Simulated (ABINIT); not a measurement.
Planning a run of ABINIT 10.8.3.22 (patched build) on Ca2FeH6 (Fm-3m). The input:

```
acell 3*1.0 Angstrom
rprim 
  0.000000000000 3.496077550000 3.496077550000
  3.496077550000 0.000000000000 3.496077550000
  3.496077550000 3.496077550000 0.000000000000
ntypat 3
znucl 20 26 1
natom 9
typat 1 1 2 3 3 3 3 3 3
xred 
  0.250000000000 0.250000000000 0.250000000000
  0.750000000000 0.750000000000 0.750000000000
  0.000000000000 0.000000000000 0.000000000000
  0.771967350000 0.228032650000 0.228032650000
  0.228032650000 0.771967350000 0.771967350000
  0.228032650000 0.771967350000 0.228032650000
  0.771967350000 0.228032650000 0.771967350000
  0.228032650000 0.228032650000 0.771967350000
  0.771967350000 0.771967350000 0.228032650000
pp_dirpath "pseudos"
pseudos "Ca.upf, Fe.upf, H.upf"
ecut 39
ngkpt 2 2 2
nshiftk 1
shiftk 0 0 0
kptopt 1
chksymbreak 0
istwfk *1
occopt 1
irdwfk 1
optdriver 3
nband 77
ecuteps 4.2
inclvkb 2
awtr 1
symchi 1
indata_prefix "in"
outdata_prefix "out"
tmpdata_prefix "tmp"
```

```sh
abinit run.abi > log
```

Q: How long will it take on 1 MPI rank of Arm Neoverse V1, shared host, and how much memory?

It took 27 s; on shared hardware allow 14 s to 55 s. Peak host memory was 0.33 GiB.

[Paths, hosts, dates, memory and timing lines, banners, echoed tables and standing remarks are left out of the program output.]

[Logs are printed without paths, hosts, clocks, repeated set-up lines and the standing remarks that a program may print on its own settings, such as how far it seeks lower states.]

[Runs of the session that timed out or met a known fault of the program may be left out.]

[Hosts, paths, dates, database ids (printed as entryN), source tags and the programs' standing remarks are cut or masked in the printed files.]

[G0W0 gaps are taken among the corrected bands and points alone; a level outside them can change the order at an edge.]

[Where the unnamed code stands beside ABINIT at settings called matched, ABINIT's density can come from a denser mesh and the files from another edition; pairs whose starting gaps differed by over 0.03 eV were left out, so agreement reads better than it is.]
